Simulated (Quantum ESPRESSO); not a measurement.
# Li2O (Fm-3m): what a setting does to the phonons, part 7 of 9

Aim: how the phonons of Li2O (Fm-3m) move with one setting, and at what cost.

Quantum ESPRESSO 7.5; DFT LDA, scalar-relativistic, plane waves, PseudoDojo norm-conserving pseudopotentials.

So far. Step 43 (Linear response at Γ, ecutrho 1008 Ry): The highest optical mode without the LO-TO term lies at 562.9 cm⁻¹, +0.1 from the run before, and the lowest at 481.1 cm⁻¹. Step 44 (The series together: ecutrho/ecutwfc): The optical modes lie up to 0.1 cm⁻¹ from the reference run of the series, and 0.07 cm⁻¹ in the run next to it. These are the frequencies of ph.x before the sum rule. The relaxed cell has a = 4.491 Å (conventional setting).

### 51. Ground state, conv_thr 1e-10 Ry

File scf.in:

```
&control
   calculation = 'scf'
   prefix = 'x'
   outdir = './tmp'
   pseudo_dir = './pseudo'
   tprnfor = .true.
   tstress = .true.
/
&system
   ibrav = 0
   nat = 3
   ntyp = 2
   ecutwfc = 84.0
   occupations = 'fixed'
   nbnd = 8
/
&electrons
   conv_thr = 1.0d-10
   mixing_beta = 0.7
   electron_maxstep = 100
/
ATOMIC_SPECIES
 Li      6.9400  Li.upf
 O      15.9990  O.upf
CELL_PARAMETERS angstrom
    -2.245495710    0.000000000    2.245495710
     0.000000000    2.245495710    2.245495710
    -2.245495710    2.245495710    0.000000000
ATOMIC_POSITIONS crystal
 Li     0.750000000   0.750000000   0.750000000
 Li     0.250000000   0.250000000   0.250000000
 O      0.000000000   0.000000000   0.000000000
K_POINTS automatic
 12 12 12 0 0 0
```

Launch:

```sh
$ OMP_NUM_THREADS=1 mpirun -n 4 pw.x -nk 4 -in scf.in > scf.out
```

The program printed:

```text
[banners, grids, parts of the stress and lines that vanish by symmetry left out]
[banner, memory and clock lines left out]
Program PWSCF v.7.5

[...]
kinetic-energy cutoff     =      84.0000  Ry
     charge density cutoff     =     336.0000  Ry
     scf convergence threshold =      1.0E-10
[...]
Exchange-correlation= SLA  PW   NOGX NOGC
                           (   1   4   0   0   0   0   0)
[...]
48 Sym. Ops., with inversion, found
[...]
number of k points=    72
[...]
End of self-consistent calculation
[...]
highest occupied, lowest unoccupied level (ev):     3.0199    8.0040
!    total energy              =     -61.75405769 Ry
[...]
convergence has been achieved in  10 iterations
[...]
atom    1 type  1   force =    -0.00000000   -0.00000000    0.00000000
     atom    2 type  1   force =     0.00000000    0.00000000   -0.00000000
     atom    3 type  2   force =     0.00000000    0.00000000    0.00000000
     Total force =     0.000000     Total SCF correction =     0.000000
[...]
total   stress  (Ry/bohr**3)                   (kbar)     P=       -0.23
[...]
XML data file, charge density, pseudopotentials, collected wavefunctions
```

It took 7 s on 4 MPI ranks of Intel Xeon at 2.70GHz, shared host; 27 s of CPU time.

### 52. Linear response at Γ, conv_thr 1e-10 Ry

It starts from a fresh copy of the ground state of step 51.

File ph.in:

```
phonons
&inputph
   prefix = 'x'
   outdir = './tmp'
   fildyn = 's.dyn'
   tr2_ph = 1.0d-18
   epsil = .true.
/
0.000000000000 0.000000000000 0.000000000000
```

Launch:

```sh
$ OMP_NUM_THREADS=1 mpirun -n 4 ph.x -nk 4 -in ph.in > ph.out
```

The program printed:

```text
[banners, grids, parts of the stress and lines that vanish by symmetry left out]
[banner, memory and clock lines left out]
Program PHONON v.7.5

[...]
Exchange-correlation= PW
                           (   1   4   0   0   0   0   0)
[...]
kinetic-energy cut-off    =      84.0000  Ry
     charge density cut-off    =     336.0000  Ry
     convergence threshold     =      1.0E-18
[...]
Exchange-correlation= PW
                           (   1   4   0   0   0   0   0)
[...]
q = (   0.0000000   0.0000000   0.0000000 )
     49 Sym.Ops. (with q -> -q+G )
     G cutoff =  306.5009  (  16049 G-vectors)     FFT grid: ( 36, 36, 36)
     number of k points=    72
[...]
Mode symmetry, O_h (m-3m)  point group:
[...]
Dielectric constant
[...]
End of electric fields calculation
          Dielectric constant in cartesian axis
          (       2.897427063       0.000000000      -0.000000000 )
[...]
Effective charges Sum: Mean:        0.00010
[...]
Effective charges (d Force / dE) in cartesian axis with asr applied:
           atom    1  Li    Mean Z*:        0.88893
[...]
atom    2  Li    Mean Z*:        0.88893
[...]
atom    3  O     Mean Z*:       -1.77786
[...]
q = (    0.000000000   0.000000000   0.000000000 )
[...]
freq (    1) =       0.259317 [THz] =       8.649868 [cm-1]
     freq (    2) =       0.259317 [THz] =       8.649868 [cm-1]
     freq (    3) =       0.259317 [THz] =       8.649868 [cm-1]
     freq (    4) =      14.424970 [THz] =     481.165203 [cm-1]
     freq (    5) =      14.424970 [THz] =     481.165203 [cm-1]
     freq (    6) =      14.424970 [THz] =     481.165203 [cm-1]
     freq (    7) =      16.873043 [THz] =     562.824144 [cm-1]
     freq (    8) =      16.873043 [THz] =     562.824144 [cm-1]
     freq (    9) =      16.873043 [THz] =     562.824144 [cm-1]
[...]
Mode symmetry, O_h (m-3m)  point group:
     freq (   1-   3) =          8.6  [cm-1]   --> T_1u G_15  G_4- I
     freq (   4-   6) =        481.2  [cm-1]   --> T_1u G_15  G_4- I
     freq (   7-   9) =        562.8  [cm-1]   --> T_2g G_25' G_5+ R
```

It took 90 s on 4 MPI ranks.

The highest optical mode without the LO-TO term lies at 562.8 cm⁻¹, +0.1 from the run before, and the lowest at 481.2 cm⁻¹; 27 response iterations.

### 53. Ground state, conv_thr 1e-12 Ry

scf.in: that of step 51 with these lines changed.

```diff
@@ -17,3 +17,3 @@
 &electrons
-   conv_thr = 1.0d-10
+   conv_thr = 1.0d-12
    mixing_beta = 0.7
```

Launch:

```sh
$ OMP_NUM_THREADS=1 mpirun -n 4 pw.x -nk 4 -in scf.in > scf.out
```

The program printed:

```text
[banners, grids, parts of the stress and lines that vanish by symmetry left out]
[banner, memory and clock lines left out]
Program PWSCF v.7.5

[...]
kinetic-energy cutoff     =      84.0000  Ry
     charge density cutoff     =     336.0000  Ry
     scf convergence threshold =      1.0E-12
[...]
Exchange-correlation= SLA  PW   NOGX NOGC
                           (   1   4   0   0   0   0   0)
[...]
48 Sym. Ops., with inversion, found
[...]
number of k points=    72
[...]
End of self-consistent calculation
[...]
highest occupied, lowest unoccupied level (ev):     3.0200    8.0040
!    total energy              =     -61.75405769 Ry
[...]
convergence has been achieved in  13 iterations
[...]
atom    1 type  1   force =    -0.00000000   -0.00000000    0.00000000
     atom    2 type  1   force =    -0.00000000    0.00000000   -0.00000000
     atom    3 type  2   force =     0.00000000    0.00000000    0.00000000
     Total force =     0.000000     Total SCF correction =     0.000000
[...]
total   stress  (Ry/bohr**3)                   (kbar)     P=       -0.25
[...]
XML data file, charge density, pseudopotentials, collected wavefunctions
```

The job ended after 6 s (4 MPI ranks).

### 54. Zone-centre response, conv_thr 1e-12 Ry

It starts from a fresh copy of the ground state of step 53.

ph.in is that of step 52.

Launch:

```sh
$ OMP_NUM_THREADS=1 mpirun -n 4 ph.x -nk 4 -in ph.in > ph.out
```

The program printed:

```text
[banners, grids, parts of the stress and lines that vanish by symmetry left out]
[banner, memory and clock lines left out]
Program PHONON v.7.5

[...]
Exchange-correlation= PW
                           (   1   4   0   0   0   0   0)
[...]
kinetic-energy cut-off    =      84.0000  Ry
     charge density cut-off    =     336.0000  Ry
     convergence threshold     =      1.0E-18
[...]
Exchange-correlation= PW
                           (   1   4   0   0   0   0   0)
[...]
q = (   0.0000000   0.0000000   0.0000000 )
     49 Sym.Ops. (with q -> -q+G )
     G cutoff =  306.5009  (  16049 G-vectors)     FFT grid: ( 36, 36, 36)
     number of k points=    72
[...]
Mode symmetry, O_h (m-3m)  point group:
[...]
Dielectric constant
[...]
End of electric fields calculation
          Dielectric constant in cartesian axis
          (       2.897449225       0.000000000       0.000000000 )
[...]
Effective charges Sum: Mean:        0.00007
[...]
Effective charges (d Force / dE) in cartesian axis with asr applied:
           atom    1  Li    Mean Z*:        0.88894
[...]
atom    2  Li    Mean Z*:        0.88894
[...]
atom    3  O     Mean Z*:       -1.77788
[...]
q = (    0.000000000   0.000000000   0.000000000 )
[...]
freq (    1) =       0.074789 [THz] =       2.494683 [cm-1]
     freq (    2) =       0.074789 [THz] =       2.494683 [cm-1]
     freq (    3) =       0.074789 [THz] =       2.494683 [cm-1]
     freq (    4) =      14.423261 [THz] =     481.108200 [cm-1]
     freq (    5) =      14.423261 [THz] =     481.108200 [cm-1]
     freq (    6) =      14.423261 [THz] =     481.108200 [cm-1]
     freq (    7) =      16.873934 [THz] =     562.853855 [cm-1]
     freq (    8) =      16.873934 [THz] =     562.853855 [cm-1]
     freq (    9) =      16.873934 [THz] =     562.853855 [cm-1]
[...]
Mode symmetry, O_h (m-3m)  point group:
     freq (   1-   3) =          2.5  [cm-1]   --> T_1u G_15  G_4- I
     freq (   4-   6) =        481.1  [cm-1]   --> T_1u G_15  G_4- I
     freq (   7-   9) =        562.9  [cm-1]   --> T_2g G_25' G_5+ R
```

Elapsed: 86 s, on 4 MPI ranks; 5.7 min of CPU time.

The highest optical mode without the LO-TO term lies at 562.9 cm⁻¹, +0.0 from the run before, and the lowest at 481.1 cm⁻¹; 27 response iterations.

### 55. The series together: conv_thr

No sum rule. Series, by row:

| conv_thr (Ry) | mode 1 (cm⁻¹) | mode 2 (cm⁻¹) | mode 3 (cm⁻¹) | mode 4 (cm⁻¹) | mode 5 (cm⁻¹) | mode 6 (cm⁻¹) | mode 7 (cm⁻¹) | mode 8 (cm⁻¹) | mode 9 (cm⁻¹) | mean ε∞ | pressure (GPa) | CPU time (s) |
| --- | --- | --- | --- | --- | --- | --- | --- | --- | --- | --- | --- | --- |
| 1.00e-4 | 141.3 | 141.3 | 141.3 | 505 | 505 | 505 | 554.8 | 554.8 | 554.8 | 2.89 | 0.58 | 336.3 |
| 1.00e-6 | -49.09 | -49.09 | -49.09 | 479.1 | 479.1 | 479.1 | 563.7 | 563.7 | 563.7 | 2.898 | -0.09 | 465.1 |
| 1.00e-8 | 15.61 | 15.61 | 15.61 | 481.3 | 481.3 | 481.3 | 562.7 | 562.7 | 562.7 | 2.897 | -0.02 | 380.2 |
| 1.00e-10 | 8.65 | 8.65 | 8.65 | 481.2 | 481.2 | 481.2 | 562.8 | 562.8 | 562.8 | 2.897 | -0.02 | 386.4 |
| 1.00e-12 | 2.49 | 2.49 | 2.49 | 481.1 | 481.1 | 481.1 | 562.9 | 562.9 | 562.9 | 2.897 | -0.03 | 365.3 |

Shifts of the modes along the series. The frequency less that of the tightest run by log10 conv_thr:

| log10 conv_thr | optical mode 1 (cm⁻¹) | optical mode 4 (cm⁻¹) |
| --- | --- | --- |
| -12.00 | 0 | 0 |
| -10.00 | 0.06 | -0.03 |
| -8.00 | 0.2 | -0.14 |
| -6.00 | -1.96 | 0.89 |
| -4.00 | 23.9 | -8.08 |

The optical modes lie up to 23.9 cm⁻¹ from the reference run of the series, and 0.06 cm⁻¹ in the run next to it. These are the frequencies of ph.x before the sum rule.

### 56. Linear response at Γ, tr2_ph 1e-08

tr2_ph bounds the squared change of the induced potential; errors in the frequencies go with its root.

It starts from a fresh copy of the ground state of step 53.

ph.in: that of step 54 with these lines changed.

```diff
@@ -5,3 +5,3 @@
    fildyn = 's.dyn'
-   tr2_ph = 1.0d-18
+   tr2_ph = 1.0d-08
    epsil = .true.
```

The program printed:

```text
[banners, grids, parts of the stress and lines that vanish by symmetry left out]
[banner, memory and clock lines left out]
Program PHONON v.7.5

[...]
Exchange-correlation= PW
                           (   1   4   0   0   0   0   0)
[...]
kinetic-energy cut-off    =      84.0000  Ry
     charge density cut-off    =     336.0000  Ry
     convergence threshold     =      1.0E-08
[...]
Exchange-correlation= PW
                           (   1   4   0   0   0   0   0)
[...]
q = (   0.0000000   0.0000000   0.0000000 )
     49 Sym.Ops. (with q -> -q+G )
     G cutoff =  306.5009  (  16049 G-vectors)     FFT grid: ( 36, 36, 36)
     number of k points=    72
[...]
Mode symmetry, O_h (m-3m)  point group:
[...]
Dielectric constant
[...]
End of electric fields calculation
          Dielectric constant in cartesian axis
          (       2.910732909      -0.000000000       0.000000000 )
[...]
Effective charges Sum: Mean:       -0.00656
[...]
Effective charges (d Force / dE) in cartesian axis with asr applied:
           atom    1  Li    Mean Z*:        0.84411
[...]
atom    2  Li    Mean Z*:        0.84411
[...]
atom    3  O     Mean Z*:       -1.68821
[...]
q = (    0.000000000   0.000000000   0.000000000 )
[...]
freq (    1) =     -52.386491 [THz] =   -1747.425243 [cm-1]
     freq (    2) =     -52.386491 [THz] =   -1747.425243 [cm-1]
     freq (    3) =     -52.386491 [THz] =   -1747.425243 [cm-1]
     freq (    4) =     -50.309733 [THz] =   -1678.152049 [cm-1]
     freq (    5) =     -50.309733 [THz] =   -1678.152049 [cm-1]
     freq (    6) =     -50.309733 [THz] =   -1678.152049 [cm-1]
     freq (    7) =      32.889040 [THz] =    1097.060279 [cm-1]
     freq (    8) =      32.889040 [THz] =    1097.060279 [cm-1]
     freq (    9) =      32.889040 [THz] =    1097.060279 [cm-1]
[...]
Mode symmetry, O_h (m-3m)  point group:
     freq (   1-   3) =      -1747.4  [cm-1]   --> T_1u G_15  G_4- I
     freq (   4-   6) =      -1678.2  [cm-1]   --> T_2g G_25' G_5+ R
     freq (   7-   9) =       1097.1  [cm-1]   --> T_1u G_15  G_4- I
```

Elapsed: 26 s, on 4 MPI ranks.

### 57. Zone-centre response, tr2_ph 1e-10

It starts from a fresh copy of the ground state of step 53.

ph.in: that of step 56 with these lines changed.

```diff
@@ -5,3 +5,3 @@
    fildyn = 's.dyn'
-   tr2_ph = 1.0d-08
+   tr2_ph = 1.0d-10
    epsil = .true.
```

The program printed:

```text
[banners, grids, parts of the stress and lines that vanish by symmetry left out]
[banner, memory and clock lines left out]
Program PHONON v.7.5

[...]
Exchange-correlation= PW
                           (   1   4   0   0   0   0   0)
[...]
kinetic-energy cut-off    =      84.0000  Ry
     charge density cut-off    =     336.0000  Ry
     convergence threshold     =      1.0E-10
[...]
Exchange-correlation= PW
                           (   1   4   0   0   0   0   0)
[...]
q = (   0.0000000   0.0000000   0.0000000 )
     49 Sym.Ops. (with q -> -q+G )
     G cutoff =  306.5009  (  16049 G-vectors)     FFT grid: ( 36, 36, 36)
     number of k points=    72
[...]
Mode symmetry, O_h (m-3m)  point group:
[...]
Dielectric constant
[...]
End of electric fields calculation
          Dielectric constant in cartesian axis
          (       2.899970995      -0.000000000      -0.000000000 )
[...]
Effective charges Sum: Mean:       -0.05478
[...]
Effective charges (d Force / dE) in cartesian axis with asr applied:
           atom    1  Li    Mean Z*:        0.90003
[...]
atom    2  Li    Mean Z*:        0.90003
[...]
atom    3  O     Mean Z*:       -1.80007
[...]
q = (    0.000000000   0.000000000   0.000000000 )
[...]
freq (    1) =     -11.141050 [THz] =    -371.625437 [cm-1]
     freq (    2) =     -11.141050 [THz] =    -371.625437 [cm-1]
     freq (    3) =     -11.141050 [THz] =    -371.625437 [cm-1]
     freq (    4) =       7.972750 [THz] =     265.942301 [cm-1]
     freq (    5) =       7.972750 [THz] =     265.942301 [cm-1]
     freq (    6) =       7.972750 [THz] =     265.942301 [cm-1]
     freq (    7) =      13.571809 [THz] =     452.706816 [cm-1]
     freq (    8) =      13.571809 [THz] =     452.706816 [cm-1]
     freq (    9) =      13.571809 [THz] =     452.706816 [cm-1]
[...]
Mode symmetry, O_h (m-3m)  point group:
     freq (   1-   3) =       -371.6  [cm-1]   --> T_1u G_15  G_4- I
     freq (   4-   6) =        265.9  [cm-1]   --> T_1u G_15  G_4- I
     freq (   7-   9) =        452.7  [cm-1]   --> T_2g G_25' G_5+ R
```

Elapsed: 39 s, on 4 MPI ranks; 2.6 min of CPU time.

### 58. Linear response at Γ, tr2_ph 1e-12

It starts from a fresh copy of the ground state of step 53.

ph.in: that of step 57 with these lines changed.

```diff
@@ -5,3 +5,3 @@
    fildyn = 's.dyn'
-   tr2_ph = 1.0d-10
+   tr2_ph = 1.0d-12
    epsil = .true.
```

The program printed:

```text
[banners, grids, parts of the stress and lines that vanish by symmetry left out]
[banner, memory and clock lines left out]
Program PHONON v.7.5

[...]
Exchange-correlation= PW
                           (   1   4   0   0   0   0   0)
[...]
kinetic-energy cut-off    =      84.0000  Ry
     charge density cut-off    =     336.0000  Ry
     convergence threshold     =      1.0E-12
[...]
Exchange-correlation= PW
                           (   1   4   0   0   0   0   0)
[...]
q = (   0.0000000   0.0000000   0.0000000 )
     49 Sym.Ops. (with q -> -q+G )
     G cutoff =  306.5009  (  16049 G-vectors)     FFT grid: ( 36, 36, 36)
     number of k points=    72
[...]
Mode symmetry, O_h (m-3m)  point group:
[...]
Dielectric constant
[...]
End of electric fields calculation
          Dielectric constant in cartesian axis
          (       2.897091679      -0.000000000      -0.000000000 )
[...]
Effective charges Sum: Mean:        0.00293
[...]
Effective charges (d Force / dE) in cartesian axis with asr applied:
           atom    1  Li    Mean Z*:        0.88747
[...]
atom    2  Li    Mean Z*:        0.88747
[...]
atom    3  O     Mean Z*:       -1.77494
[...]
q = (    0.000000000   0.000000000   0.000000000 )
[...]
freq (    1) =      -0.996180 [THz] =     -33.229001 [cm-1]
     freq (    2) =      -0.996180 [THz] =     -33.229001 [cm-1]
     freq (    3) =      -0.996180 [THz] =     -33.229001 [cm-1]
     freq (    4) =      14.520467 [THz] =     484.350630 [cm-1]
     freq (    5) =      14.520467 [THz] =     484.350630 [cm-1]
     freq (    6) =      14.520467 [THz] =     484.350630 [cm-1]
     freq (    7) =      16.899596 [THz] =     563.709839 [cm-1]
     freq (    8) =      16.899596 [THz] =     563.709839 [cm-1]
     freq (    9) =      16.899596 [THz] =     563.709839 [cm-1]
[...]
Mode symmetry, O_h (m-3m)  point group:
     freq (   1-   3) =        -33.2  [cm-1]   --> T_1u G_15  G_4- I
     freq (   4-   6) =        484.4  [cm-1]   --> T_1u G_15  G_4- I
     freq (   7-   9) =        563.7  [cm-1]   --> T_2g G_25' G_5+ R
```

Elapsed: 54 s, on 4 MPI ranks; 3.6 min of CPU time.

### 59. Linear response at Γ, tr2_ph 1e-14

It starts from a fresh copy of the ground state of step 53.

ph.in: that of step 58 with these lines changed.

```diff
@@ -5,3 +5,3 @@
    fildyn = 's.dyn'
-   tr2_ph = 1.0d-12
+   tr2_ph = 1.0d-14
    epsil = .true.
```

The program printed:

```text
[banners, grids, parts of the stress and lines that vanish by symmetry left out]
[banner, memory and clock lines left out]
Program PHONON v.7.5

[...]
Exchange-correlation= PW
                           (   1   4   0   0   0   0   0)
[...]
kinetic-energy cut-off    =      84.0000  Ry
     charge density cut-off    =     336.0000  Ry
     convergence threshold     =      1.0E-14
[...]
Exchange-correlation= PW
                           (   1   4   0   0   0   0   0)
[...]
q = (   0.0000000   0.0000000   0.0000000 )
     49 Sym.Ops. (with q -> -q+G )
     G cutoff =  306.5009  (  16049 G-vectors)     FFT grid: ( 36, 36, 36)
     number of k points=    72
[...]
Mode symmetry, O_h (m-3m)  point group:
[...]
Dielectric constant
[...]
End of electric fields calculation
          Dielectric constant in cartesian axis
          (       2.897447986      -0.000000000       0.000000000 )
[...]
Effective charges Sum: Mean:        0.00049
[...]
Effective charges (d Force / dE) in cartesian axis with asr applied:
           atom    1  Li    Mean Z*:        0.88902
[...]
atom    2  Li    Mean Z*:        0.88902
[...]
atom    3  O     Mean Z*:       -1.77804
[...]
q = (    0.000000000   0.000000000   0.000000000 )
[...]
freq (    1) =       0.917094 [THz] =      30.590951 [cm-1]
     freq (    2) =       0.917094 [THz] =      30.590951 [cm-1]
     freq (    3) =       0.917094 [THz] =      30.590951 [cm-1]
     freq (    4) =      14.412663 [THz] =     480.754676 [cm-1]
     freq (    5) =      14.412663 [THz] =     480.754676 [cm-1]
     freq (    6) =      14.412663 [THz] =     480.754676 [cm-1]
     freq (    7) =      16.884962 [THz] =     563.221722 [cm-1]
     freq (    8) =      16.884962 [THz] =     563.221722 [cm-1]
     freq (    9) =      16.884962 [THz] =     563.221722 [cm-1]
[...]
Mode symmetry, O_h (m-3m)  point group:
     freq (   1-   3) =         30.6  [cm-1]   --> T_1u G_15  G_4- I
     freq (   4-   6) =        480.8  [cm-1]   --> T_1u G_15  G_4- I
     freq (   7-   9) =        563.2  [cm-1]   --> T_2g G_25' G_5+ R
```

Elapsed: 72 s, on 4 MPI ranks.

[end of part 7 of 9]

[Host names and launcher messages were left out of these logs when they were recorded.]

[Logs are printed without paths, hosts, clocks, repeated set-up lines and the standing remarks that a program may print on its own settings, such as how far it seeks lower states.]

[Hosts, paths, dates, database ids (printed as entryN), source tags and the programs' standing remarks are cut or masked in the printed files.]
